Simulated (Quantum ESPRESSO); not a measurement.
Computed results, one entry a study.

## Bands by layer and vacuum level of monolayer T-CdI2

The cell holds 3 atoms: 2 I and 1 Cd. Its edges and angles: a = 4.244 Å, b = 4.244 Å, c = 18.419 Å, α = 90.0°, β = 90.0°, γ = 120.0°. It derives from CdI2. How the cell was made: sheets cut from a layered crystal; 1 sheet.; then relaxed. Regions: L1, 1 atom (1 I); L2, 1 atom (1 Cd); L3, 1 atom (1 I). Vacuum lies along c.

```yaml
method: DFT, PBEsol, plane waves, ultrasoft GBRV pseudopotentials, scalar-relativistic
program: Quantum ESPRESSO 7.5
settings_of_one_run: cutoff 544.2 eV, 6×6×1 k-mesh, fd occupations, smearing width 0.02 eV, gbrv-pbesol-1.5, 21 bands, spectral half width 0.08 eV, supercell matrix ([1, 0, 0], [0, 1, 0], [0, 0, 1]), primitive lattice ([4.244, 0.0, 0.0], [-2.122, 3.67541, 0.0], [0.0, 0.0, 18.418528]) Å, weights of the smooth orbitals' plane-wave coefficients, renormalised
notes: Spin–orbit coupling is left out, which matters for the heavy atoms here. The affinity uses the Kohn–Sham gap, which is too small, so the true affinity is lower and the true ionisation potential usually higher.
ionisation_potential: 6.34 eV
electron_affinity_kohn_sham: 3.86 eV
```

The valence top of monolayer T-CdI2 lies 6.34 eV below the vacuum and the lowest empty level 3.86 eV. The gap on the path is indirect, from a point between Γ and M to M.

Wall times in the study that this comes from, which may hold more runs than are used here (CdI2, 3 atoms), on shared hosts:

| program | run | level | k-mesh | cutoff | hardware | wall time |
| --- | --- | --- | --- | --- | --- | --- |
| Quantum ESPRESSO's pw.x | SCF | PBEsol | 6×6×4 | 544.2 eV | 4 MPI ranks of Intel Xeon at 2.50GHz (Skylake/Cascade Lake) | 18 s |
| Quantum ESPRESSO's pw.x | relaxation of atoms | PBEsol+D3(BJ) | 6×6×1 | 544.2 eV | 4 MPI ranks of Intel Xeon at 2.50GHz (Skylake/Cascade Lake) | 3.4 min |
| Quantum ESPRESSO's pw.x | SCF | PBEsol | 6×6×1 | 544.2 eV | 4 MPI ranks of Intel Xeon at 2.50GHz (Skylake/Cascade Lake) | 67 s |
| Quantum ESPRESSO's pp.x and average.x | post-processing | PBEsol | 6×6×1 | 544.2 eV | 1 thread of Intel Xeon at 2.50GHz (Skylake/Cascade Lake) | 8 s |
| Quantum ESPRESSO's pw.x | bands at fixed density | PBEsol | – | 544.2 eV | 4 MPI ranks of Intel Xeon at 2.50GHz (Skylake/Cascade Lake) | 2.4 min |
| Quantum ESPRESSO's pw.x | SCF (altered settings) | PBEsol | 6×6×1 | 326.5 eV | 4 MPI ranks of Intel Xeon at 2.50GHz (Skylake/Cascade Lake) | 29 s |
| Quantum ESPRESSO's pp.x and average.x | post-processing (altered settings) | PBEsol | 6×6×1 | 326.5 eV | 1 thread of Intel Xeon at 2.50GHz (Skylake/Cascade Lake) | 3.6 s |

Each time is that of one step. Some steps read the files of earlier runs, which need not all be listed here.

[Logs are printed without paths, hosts, clocks, repeated set-up lines and the standing remarks that a program may print on its own settings, such as how far it seeks lower states.]

[Hosts, paths, dates, database ids (printed as entryN), source tags and the programs' standing remarks are cut or masked in the printed files.]

[Maps of the electrostatic potential energy from the unnamed code leave out the sawtooth potential of an applied field or a dipole correction, so their vacuum need not be flat; work functions include it.]
